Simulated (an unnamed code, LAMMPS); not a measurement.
# Amorphous carbon (100 atoms): a short ab initio trajectory

How do the atoms of amorphous carbon (100 atoms) move, and what local order do they keep?

Program: the unnamed code. Level of theory: Kohn-Sham DFT, RPBE, PAW (set soft_2), plane waves. Results are calculated unless marked as measured.

### Step 1. The starting structure

The cell holds 100 atoms: 100 C. Cell: a = 10.470 Å, b = 10.470 Å, c = 10.470 Å, α = 90.0°, β = 90.0°, γ = 90.0°. 100 atoms (100 C) placed at random at 1.74 g/cm³, melted at 5500 K for 10 ps at fixed volume with the LCBOP (Los and Fasolino, Phys. Rev. B 68, 024107 (2003)). Quenched from 5500 K to 300 K at 100 K/ps and fixed volume, held 5 ps.

Before any run, some limits are plain. The quench rate of 100 K/ps is orders of magnitude faster than experiment, which tends to freeze in extra defects. The starting topology of bonds comes from the classical model. Sampling is at Γ alone, for a cell whose shortest periodic width is 10 Å.

### Step 2. Making the structure

A classical potential makes the cell.

This step: classical MD, LCBOP (Los and Fasolino, Phys. Rev. B 68, 024107 (2003)) (LAMMPS 22 Jul 2025 - Update 4).

The input, in.lmp:

```
# melt-quench of C100
units metal
atom_style atomic
boundary p p p
region box block 0 10.4695 0 10.4695 0 10.4695
create_box 1 box
mass 1 12.0110   # C
create_atoms 1 random 100 577067 NULL overlap 1.62 maxtry 2000
pair_style lcbop
pair_coeff * * C.lcbop C
neigh_modify delay 0 every 1 check yes
thermo_style custom step time temp pe press density
thermo_modify norm yes
timestep 0.0005
thermo 100
min_style cg
minimize 1e-4 1e-4 200 2000
reset_timestep 0
velocity all create 5500 577068 mom yes dist gaussian
fix lim all nve/limit 0.05
fix lan all langevin 5500 5500 0.05 577069 zero yes
thermo 500
run 1000 post no
unfix lim
unfix lan
thermo 3333
fix md all nvt temp 5500 5500 0.05
run 20000 post no
unfix md
thermo 10400
fix md all nvt temp 5500 300 0.05
run 104000 post no
unfix md
thermo 5000
fix md all nvt temp 300 300 0.05
run 10000 post no
unfix md
write_dump all custom glass.dump id type xs ys zs modify sort id
```

Started as:

```console
> lmp -in in.lmp -log none -nocite
```

Numbers of over 12 decimals in the logs are rounded to 6 here.

Output:

```text
LAMMPS (22 Jul 2025 - Update 4)
Created orthogonal box = (0 0 0) to (10.4695 10.4695 10.4695)
Created 100 atoms
   Step          Time           Temp          PotEng         Press         Density
         0   0              0             -1.8605095     -184063.99      1.7380025
        71   0.0355         0             -5.644632       15038.615      1.7380025
Minimization stats:
  Stopping criterion = energy tolerance
  Energy initial, next-to-last, final =
      -1.8605095427403  -5.64413339116057  -5.64463202686208
  Force two-norm initial, final = 101.45805 2.333886
  Iterations, force evaluations = 71 111
   Step          Time           Temp          PotEng         Press         Density
         0   0              5500          -5.644632       80548.042      1.7380025
       500   0.25           5207.2105     -5.6516894     -6421.0978      1.7380025
      1000   0.5            4846.319      -5.8724394      49083.207      1.7380025
   Step          Time           Temp          PotEng         Press         Density
      1000   0.5            4846.319      -5.8724394      49083.283      1.7380025
      3333   1.6665         5235.1032     -5.9489831     -72730.141      1.7380025
      6666   3.333          5277.4222     -6.0552033      16589.443      1.7380025
      9999   4.9995         5995.5975     -6.0592064     -13238.797      1.7380025
     13332   6.666          5407.7075     -5.8965137     -31616.836      1.7380025
     16665   8.3325         4705.1718     -5.8789011      32824.298      1.7380025
     19998   9.999          5238.8008     -5.8523032      21806.864      1.7380025
[... 1 line left out ...]
   Step          Time           Temp          PotEng         Press         Density
[... 11 lines left out ...]
    125000   62.5           341.32249     -6.8291772     -172088.2       1.7380025
   Step          Time           Temp          PotEng         Press         Density
    125000   62.5           341.32249     -6.8291772     -172088.2       1.7380025
    130000   65             295.03916     -6.839033      -178759.3       1.7380025
    135000   67.5           245.28266     -6.840992      -181854.35      1.7380025
```

### Step 3. Dynamics started at 300 K

Without a thermostat the total energy must stay constant, which tests forces and time step. The time step is 1.0 fs.

The input, input.yaml:

```yaml
crystal:
  lattice:
    - [10.4695, 0.0, 0.0]
    - [0.0, 10.4695, 0.0]
    - [0.0, 0.0, 10.4695]
  atoms:
    - { symbol: C, position: [0.72688, 0.10834, 0.46692] }
    - { symbol: C, position: [0.49245, 0.51328, 0.20181] }
    - { symbol: C, position: [0.5828, 0.62756, 0.89728] }
    - { symbol: C, position: [0.9649, 0.01295, 0.48] }
    - { symbol: C, position: [0.14983, 0.01582, 0.28563] }
    - { symbol: C, position: [0.94179, 0.38805, 0.45855] }
    - { symbol: C, position: [0.6352, 0.7399, 0.8358] }
    - { symbol: C, position: [0.21187, 0.73784, 0.65302] }
    - { symbol: C, position: [0.38372, 0.12124, 0.70647] }
    - { symbol: C, position: [0.98894, 0.84202, 0.83654] }
    - { symbol: C, position: [0.22101, 0.37096, 0.20205] }
    - { symbol: C, position: [0.24989, 0.47048, 0.54748] }
    - { symbol: C, position: [0.20174, 0.7796, 0.41009] }
    - { symbol: C, position: [0.9164, 0.6991, 0.49072] }
    - { symbol: C, position: [0.64765, 0.24545, 0.6539] }
    - { symbol: C, position: [0.26462, 0.81419, 0.54112] }
    - { symbol: C, position: [0.44238, 0.63153, 0.91429] }
    - { symbol: C, position: [0.11325, 0.30418, 0.79532] }
    - { symbol: C, position: [0.32461, 0.5765, 0.3564] }
    - { symbol: C, position: [0.12626, 0.99557, 0.1422] }
    - { symbol: C, position: [0.16602, 0.10355, 0.06802] }
    - { symbol: C, position: [0.6615, 0.2221, 0.51975] }
    - { symbol: C, position: [0.36721, 0.00903, 0.43367] }
    - { symbol: C, position: [0.60165, 0.41001, 0.37083] }
    - { symbol: C, position: [0.1076, 0.32471, 0.12845] }
    - { symbol: C, position: [0.73307, 0.55953, 0.57242] }
    - { symbol: C, position: [0.93434, 0.36868, 0.95218] }
    - { symbol: C, position: [0.83452, 0.58412, 0.47874] }
    - { symbol: C, position: [0.3939, 0.50046, 0.10394] }
    - { symbol: C, position: [0.57046, 0.78616, 0.71694] }
    - { symbol: C, position: [0.05489, 0.90789, 0.05414] }
    - { symbol: C, position: [0.36561, 0.47846, 0.63483] }
    - { symbol: C, position: [0.86903, 0.48603, 0.38079] }
    - { symbol: C, position: [0.28061, 0.45506, 0.41148] }
    - { symbol: C, position: [0.91694, 0.25197, 0.44742] }
    - { symbol: C, position: [0.96594, 0.50433, 0.15819] }
    - { symbol: C, position: [0.94135, 0.72623, 0.23901] }
    - { symbol: C, position: [0.61074, 0.43961, 0.23041] }
    - { symbol: C, position: [0.75967, 0.87094, 0.24157] }
    - { symbol: C, position: [0.26549, 0.0884, 0.35443] }
    - { symbol: C, position: [0.459, 0.57081, 0.32982] }
    - { symbol: C, position: [0.08273, 0.18599, 0.73183] }
    - { symbol: C, position: [0.37507, 0.65224, 0.79727] }
    - { symbol: C, position: [0.99508, 0.97194, 0.61725] }
    - { symbol: C, position: [0.11932, 0.52041, 0.58166] }
    - { symbol: C, position: [0.65652, 0.51131, 0.90185] }
    - { symbol: C, position: [0.07611, 0.8321, 0.39151] }
    - { symbol: C, position: [0.47229, 0.20129, 0.38752] }
    - { symbol: C, position: [0.10349, 0.84923, 0.92781] }
    - { symbol: C, position: [0.00405, 0.40168, 0.06985] }
    - { symbol: C, position: [0.84598, 0.48445, 0.23119] }
    - { symbol: C, position: [0.34478, 0.92711, 0.54726] }
    - { symbol: C, position: [0.02754, 0.63077, 0.17848] }
    - { symbol: C, position: [0.86992, 0.12149, 0.46492] }
    - { symbol: C, position: [0.74678, 0.80551, 0.88004] }
    - { symbol: C, position: [0.86822, 0.82185, 0.17258] }
    - { symbol: C, position: [0.98081, 0.84377, 0.69001] }
    - { symbol: C, position: [0.68009, 0.92992, 0.32047] }
    - { symbol: C, position: [0.05656, 0.97006, 0.3826] }
    - { symbol: C, position: [0.31602, 0.39227, 0.09087] }
    - { symbol: C, position: [0.87364, 0.83265, 0.92476] }
    - { symbol: C, position: [0.32939, 0.21914, 0.35488] }
    - { symbol: C, position: [0.99067, 0.3845, 0.82053] }
    - { symbol: C, position: [0.20864, 0.75883, 0.92306] }
    - { symbol: C, position: [0.26641, 0.34488, 0.3279] }
    - { symbol: C, position: [0.74439, 0.23665, 0.87362] }
    - { symbol: C, position: [0.49925, 0.06108, 0.40978] }
    - { symbol: C, position: [0.72593, 0.45556, 0.15554] }
    - { symbol: C, position: [0.16777, 0.23321, 0.04321] }
    - { symbol: C, position: [0.57602, 0.36028, 0.70466] }
    - { symbol: C, position: [0.41965, 0.60221, 0.6774] }
    - { symbol: C, position: [0.60367, 0.59164, 0.53705] }
    - { symbol: C, position: [0.53186, 0.6715, 0.63198] }
    - { symbol: C, position: [0.54097, 0.92992, 0.70094] }
    - { symbol: C, position: [0.92121, 0.44313, 0.70048] }
    - { symbol: C, position: [0.67, 0.45116, 0.77027] }
    - { symbol: C, position: [0.57704, 0.28242, 0.42386] }
    - { symbol: C, position: [0.36646, 0.61297, 0.02879] }
    [... 16 atom lines left out ...]
    - { symbol: C, position: [0.25599, 0.7253, 0.79] }
    - { symbol: C, position: [0.10618, 0.6552, 0.6241] }
    - { symbol: C, position: [0.80146, 0.33487, 0.94856] }
    - { symbol: C, position: [0.62831, 0.032, 0.75548] }
    - { symbol: C, position: [0.54992, 0.53003, 0.42772] }
    - { symbol: C, position: [0.25702, 0.30576, 0.83622] }
kpoints:
  mp_grid: { grid: [1, 1, 1] }
hamiltonian:
  xc: rpbe
scf:
  occupations: { method: fermi_dirac, width: 0.05 }
output:
  forces: true
  stress: true
md:
  timestep: 1.0
  n_steps: 196
  ensemble: nve
  temperature: 300
  initial_velocities: maxwell_boltzmann
  seed: 3486
```

Started as:

```console
> dft run input.yaml --threads 4 --pin off --max-ram 8192MiB --backend cpu --events-out ev --progress --plain --runs-dir out
```

Output:

```text
Warning: md: disabling space-group detection — thermal motion breaks the input geometry's symmetry, so no spatial operation reduces the k-mesh or symmetrises the density; time reversal is kept, so that k and −k are solved as one point where they differ and the mesh holds both, and exact exchange and, on two spinor components, a DFT+U term hold to it where the run has them: [...]
Warning: output.stress: scf.convergence.dr2_threshold = 1e-7 eV (the SCF's general default) is looser than the 1e-8 eV advised for a printed stress (1e-10 eV for each atom of the cell: 100). What an SCF threshold leaves in a stress goes as its square root, and in the free energy as the threshold itself, and one threshold admits the most on a small cell: [...]
Engine: dft, aarch64-unknown-linux-gnu
Pseudopotentials: kind: paw
Pseudopotential: C, paw, valence charge 4, recommended cutoff 420 eV (normal), C.paw
[... 5 lines on functional and potentials left out ...]
Crystal: 100 atoms, lattice volume = 1147.566 Å³
Basis set: ecut = 420 eV, 22575 PW (Γ), exchange–correlation on 144×144×144 points (8 copies of the dense FFT grid, shifted against one another)
Bands: 300, of which v1, the nominal top of the filled ones, is band 200 counted from 1 (199 counted from 0)
Symmetry: 1 space group operations
k-points: 1
[... 4 lines on functional and potentials left out ...]
Initial density: superposition of atomic densities (neutral atoms: chi_scale 0, normalization atom), corrected by the library's trained network
Initial wavefunctions: pseudopotential atomic-orbital guess
Functional: x = rpbe, c = pbe(β = 0.066725)
SCF iter   1: F=—  HF=-25120.555901 eV  |F-HF|=—  |Δ(HF+E_count)|=         —  Δρ=1.45e-2  dr2=5.53e0  ethr=1.77e-3  ⟨swp⟩=5.0  Hψ=1201  notcnv=0  defer=75
preconditioner: auto → LDOS  [insulator: Δε(μ)=0.135 eV  Ē_g=13.197 eV  σ=0.050 eV  W_gap=0.59  n_scr=250 (ndim 8)  ℏωp=21.9 eV  f_vac=0.166  D(μ)=20.13/eV (n_scr^D=92)  ε∞_Penn≈3.8  β→1.0]
SCF iter   2: F=—  HF=-25120.168697 eV  |F-HF|=—  |Δ(HF+E_count)|=   3.87e-1  Δρ=7.53e-3  dr2=1.45e0  ethr=1.38e-3  ⟨swp⟩=3.0  Hψ=514  notcnv=0  defer=75
SCF iter   3: F=—  HF=-25120.025888 eV  |F-HF|=—  |Δ(HF+E_count)|=   1.43e-1  Δρ=2.92e-3  dr2=1.79e-1  ethr=3.62e-4  ⟨swp⟩=2.0  Hψ=362  notcnv=0  defer=75
SCF iter   4: F=—  HF=-25120.010814 eV  |F-HF|=—  |Δ(HF+E_count)|=   1.51e-2  Δρ=1.26e-3  dr2=2.93e-2  ethr=4.48e-5  ⟨swp⟩=2.0  Hψ=419  notcnv=0  defer=75
SCF iter   5: F=—  HF=-25120.008689 eV  |F-HF|=—  |Δ(HF+E_count)|=   2.12e-3  Δρ=5.63e-4  dr2=5.49e-3  ethr=7.32e-6  ⟨swp⟩=2.0  Hψ=379  notcnv=0  defer=75
SCF iter   6: F=—  HF=-25120.008649 eV  |F-HF|=—  |Δ(HF+E_count)|=   4.06e-5  Δρ=3.08e-4  dr2=1.78e-3  ethr=1.37e-6  ⟨swp⟩=2.0  Hψ=332  notcnv=0  defer=75
SCF iter   7: F=—  HF=-25120.008567 eV  |F-HF|=—  |Δ(HF+E_count)|=   8.21e-5  Δρ=1.61e-4  dr2=4.90e-4  ethr=4.45e-7  ⟨swp⟩=2.0  Hψ=374  notcnv=0  defer=75
SCF iter   8: F=—  HF=-25120.008535 eV  |F-HF|=—  |Δ(HF+E_count)|=   3.20e-5  Δρ=6.89e-5  dr2=8.70e-5  ethr=1.22e-7  ⟨swp⟩=3.0  Hψ=415  notcnv=0  defer=75
SCF iter   9: F=—  HF=-25120.009802 eV  |F-HF|=—  |Δ(HF+E_count)|=   1.27e-3  Δρ=3.19e-5  dr2=1.69e-5  ethr=2.18e-8  ⟨swp⟩=2.0  Hψ=301  notcnv=0  defer=75
SCF iter  10: F=—  HF=-25120.009801 eV  |F-HF|=—  |Δ(HF+E_count)|=   4.74e-7  Δρ=1.47e-5  dr2=3.66e-6  ethr=4.24e-9  ⟨swp⟩=2.0  Hψ=339  notcnv=0  defer=75
SCF iter  11: F=—  HF=-25120.009801 eV  |F-HF|=—  |Δ(HF+E_count)|=   1.85e-7  Δρ=6.88e-6  dr2=8.78e-7  ethr=9.16e-10  ⟨swp⟩=2.0  Hψ=396  notcnv=0  defer=75
SCF iter  12: F=—  HF=-25120.009801 eV  |F-HF|=—  |Δ(HF+E_count)|=   3.73e-8  Δρ=2.73e-6  dr2=1.30e-7  ethr=2.19e-10  ⟨swp⟩=2.0  Hψ=382  notcnv=0  defer=75
SCF iter  13: F=-25120.009801 eV  HF=-25120.009801 eV  |F-HF|=1.42e-8  |Δ(HF+E_count)|=   1.49e-9  Δρ=1.17e-6  dr2=2.31e-8  ethr=2.50e-11  ⟨swp⟩=3.0  Hψ=706  notcnv=0
SCF 1 converged in 13 iterations: F = -25120.009801 eV  dr2 = 2.31e-8
  greatest PAW one-centre occupation: 0.680 electrons in one spin orbital (limit 2), on the C atom at site 41 (counted from 0), in its partial waves of l = 0
md step     0: t =     0.00 fs  T =   300.0 K  F+E_penalty+E_count = -25120.00980101 eV  E_kin = 3.839022 eV  conserved = -25116.17077904 eV  P_inst = -14.3731 GPa  (13 SCF iters)
[... from here on, the SCF cycles and remarks between the steps are left out ...]
md step     1: t =     1.00 fs  T =   310.1 K  F+E_penalty+E_count = -25120.14006496 eV  E_kin = 3.967770 eV  conserved = -25116.17229454 eV  P_inst = -14.3661 GPa  (10 SCF iters)
md step     2: t =     2.00 fs  T =   349.7 K  F+E_penalty+E_count = -25120.65338500 eV  E_kin = 4.475409 eV  conserved = -25116.17797622 eV  P_inst = -14.3076 GPa  (11 SCF iters)
md step     3: t =     3.00 fs  T =   412.1 K  F+E_penalty+E_count = -25121.46022667 eV  E_kin = 5.273201 eV  conserved = -25116.18702612 eV  P_inst = -14.1834 GPa  (11 SCF iters)
md step     4: t =     4.00 fs  T =   486.2 K  F+E_penalty+E_count = -25122.41930518 eV  E_kin = 6.221402 eV  conserved = -25116.19790349 eV  P_inst = -13.9731 GPa  (11 SCF iters)
md step     5: t =     5.00 fs  T =   559.2 K  F+E_penalty+E_count = -25123.36359539 eV  E_kin = 7.155380 eV  conserved = -25116.20821506 eV  P_inst = -13.6580 GPa  (6 SCF iters)
[...]
md step    11: t =    11.00 fs  T =   616.0 K  F+E_penalty+E_count = -25124.08797393 eV  E_kin = 7.883189 eV  conserved = -25116.20478527 eV  P_inst = -10.2591 GPa  (6 SCF iters)
md step    12: t =    12.00 fs  T =   579.5 K  F+E_penalty+E_count = -25123.61369884 eV  E_kin = 7.415962 eV  conserved = -25116.19773709 eV  P_inst = -9.7923 GPa  (6 SCF iters)
md step    13: t =    13.00 fs  T =   548.1 K  F+E_penalty+E_count = -25123.20557177 eV  E_kin = 7.014083 eV  conserved = -25116.19148877 eV  P_inst = -9.4653 GPa  (5 SCF iters)
md step    14: t =    14.00 fs  T =   529.7 K  F+E_penalty+E_count = -25122.96640599 eV  E_kin = 6.778356 eV  conserved = -25116.18805017 eV  P_inst = -9.3053 GPa  (6 SCF iters)
md step    15: t =    15.00 fs  T =   528.8 K  F+E_penalty+E_count = -25122.95508378 eV  E_kin = 6.767396 eV  conserved = -25116.18768818 eV  P_inst = -9.3229 GPa  (6 SCF iters)
md step    16: t =    16.00 fs  T =   546.2 K  F+E_penalty+E_count = -25123.17960642 eV  E_kin = 6.989686 eV  conserved = -25116.18992058 eV  P_inst = -9.5100 GPa  (6 SCF iters)
md step    17: t =    17.00 fs  T =   578.8 K  F+E_penalty+E_count = -25123.60152532 eV  E_kin = 7.406677 eV  conserved = -25116.19484793 eV  P_inst = -9.8401 GPa  (6 SCF iters)
md step    18: t =    18.00 fs  T =   619.9 K  F+E_penalty+E_count = -25124.13552566 eV  E_kin = 7.933186 eV  conserved = -25116.20233947 eV  P_inst = -10.2704 GPa  (6 SCF iters)
md step    19: t =    19.00 fs  T =   659.9 K  F+E_penalty+E_count = -25124.65492729 eV  E_kin = 8.444405 eV  conserved = -25116.21052188 eV  P_inst = -10.7467 GPa  (5 SCF iters)
md step    20: t =    20.00 fs  T =   688.2 K  F+E_penalty+E_count = -25125.02244248 eV  E_kin = 8.806207 eV  conserved = -25116.21623523 eV  P_inst = -11.2146 GPa  (13 SCF iters)
md step    21: t =    21.00 fs  T =   697.3 K  F+E_penalty+E_count = -25125.13970810 eV  E_kin = 8.922931 eV  conserved = -25116.21677685 eV  P_inst = -11.6323 GPa  (7 SCF iters)
md step    22: t =    22.00 fs  T =   686.0 K  F+E_penalty+E_count = -25124.99005892 eV  E_kin = 8.778793 eV  conserved = -25116.21126553 eV  P_inst = -11.9812 GPa  (6 SCF iters)
md step    23: t =    23.00 fs  T =   660.4 K  F+E_penalty+E_count = -25124.65219431 eV  E_kin = 8.450703 eV  conserved = -25116.20149118 eV  P_inst = -12.2683 GPa  (4 SCF iters)
[...]
md step   189: t =   189.00 fs  T =   756.9 K  F+E_penalty+E_count = -25125.89006689 eV  E_kin = 9.685957 eV  conserved = -25116.20411006 eV  P_inst = -11.4670 GPa  (5 SCF iters)
md step   190: t =   190.00 fs  T =   769.9 K  F+E_penalty+E_count = -25126.05780770 eV  E_kin = 9.852622 eV  conserved = -25116.20518555 eV  P_inst = -11.3577 GPa  (11 SCF iters)
md step   191: t =   191.00 fs  T =   779.1 K  F+E_penalty+E_count = -25126.17291374 eV  E_kin = 9.969706 eV  conserved = -25116.20320794 eV  P_inst = -11.2301 GPa  (5 SCF iters)
md step   192: t =   192.00 fs  T =   786.4 K  F+E_penalty+E_count = -25126.26333149 eV  E_kin = 10.063054 eV  conserved = -25116.20027765 eV  P_inst = -11.0841 GPa  (5 SCF iters)
md step   193: t =   193.00 fs  T =   795.1 K  F+E_penalty+E_count = -25126.37356517 eV  E_kin = 10.175091 eV  conserved = -25116.19847395 eV  P_inst = -10.9261 GPa  (6 SCF iters)
md step   194: t =   194.00 fs  T =   807.6 K  F+E_penalty+E_count = -25126.53369821 eV  E_kin = 10.335241 eV  conserved = -25116.19845709 eV  P_inst = -10.7637 GPa  (6 SCF iters)
md step   195: t =   195.00 fs  T =   824.3 K  F+E_penalty+E_count = -25126.74829266 eV  E_kin = 10.548770 eV  conserved = -25116.19952286 eV  P_inst = -10.6034 GPa  (6 SCF iters)
md step   196: t =   196.00 fs  T =   844.2 K  F+E_penalty+E_count = -25127.00462662 eV  E_kin = 10.803603 eV  conserved = -25116.20102383 eV  P_inst = -10.4506 GPa  (11 SCF iters)
SCF converged after 11 iterations
Free energy (F): -25127.004627 eV
Harris-Foulkes:  -25127.004627 eV  (|F-HF|=5.86e-8)
Internal energy: -25126.824400 eV  (E = F + TS)
E sigma→0 (E₀):  -25126.914513 eV
Entropy (-TS):   -0.180227 eV (-1.802 meV/atom)
Fermi energy:    4.369167 eV
--- Per-component energies (eV) ---
  E_band       = -1649.569034
  E_kinetic    = 8751.229499
  E_local      = -23607.354109  (includes V_loc(G=0)·N_el)
  E_nonlocal   = 2622.435121
  E_hartree    = 8496.356350
  E_xc         = -4712.488218
  E_vxc        = -5815.880278  (∫ρ·V_xc dr)
  E_paw        = -10011.721118  (= ΣΔE_a)
  E_vpaw       = -592.715024  (= ΣTr[D̂ρ^β])
  E_aug_tail   = 0.000690  (compensation charges beyond the density's cutoff)
  E_ewald      = -6663.801173
  E_core_change = -1.481442  (= ΣΔE_core)
  E_smearing   = -0.180227  (= −TS)
  E_closure    = 0.000000  (closes the sum)
  Σ components = -25127.004627   (vs F -25127.004627, Δ=0.00e0)
--- Forces (eV/Å), atoms counted from 1 ---
  atom   1  C     -1.90146117    -0.07037916     1.11663814
  atom   2  C      0.92227357    -0.89842793     0.52548368
  atom   3  C     -0.91156704     2.21944241    -1.27183686
  atom   4  C     -0.03007444    -0.86469632     2.20277339
  atom   5  C      0.17638771     0.36985049     0.12387613
  atom   6  C      0.50604383    -2.72224177     0.29415760
  atom   7  C     -1.52215031     1.81397697    -0.88967259
  atom   8  C     -0.95288599     0.36898752     0.29011770
  atom   9  C     -0.34283012    -0.93599989    -0.80602569
  atom  10  C      0.64186426    -0.30723413     0.19475492
  atom  11  C     -2.11242461     0.15079838     1.25997099
  atom  12  C      0.06275681    -1.02153614     0.44304513
  atom  13  C      0.17470400    -2.01723533    -1.57098637
  atom  14  C      1.86878351    -0.63845214    -0.08366983
[...]
atom  99  C      0.79130255    -2.13240413    -2.61883595
  atom 100  C      0.72711096     0.96558617    -0.07328990
  max |Σ_I F_I| component: 2.30e-5 eV/Å
--- Stress (GPa, compression-positive) ---
      -12.184659      -2.685895      -3.444773
       -2.685895     -10.519642       0.858744
       -3.444774       0.858744     -11.694548
  P = ⅓ Tr σ = -11.4663 GPa (-114.663 kbar)
--- MD trajectory: 196 steps, t = 0.0 → 196.0 fs ---
  final state: T = 844.2 K   F+E_penalty+E_count = -25127.00462662 eV   E_kin = 10.803603 eV
  conserved energy: peak-to-peak 4.684e-2 eV (4.684e-4 eV/atom) over 196.0 fs
```

The job ended after 23 min (4 threads of Arm Neoverse V1, shared host; peak memory 1.4 GiB).

The program notes that the SCF threshold is loose for the stress and it switched symmetry off.

[end of part 1 of 2]

[Logs are printed without paths, hosts, clocks, repeated set-up lines and the standing remarks that a program may print on its own settings, such as how far it seeks lower states.]

[Hosts, paths, dates, database ids (printed as entryN), source tags and the programs' standing remarks are cut or masked in the printed files.]
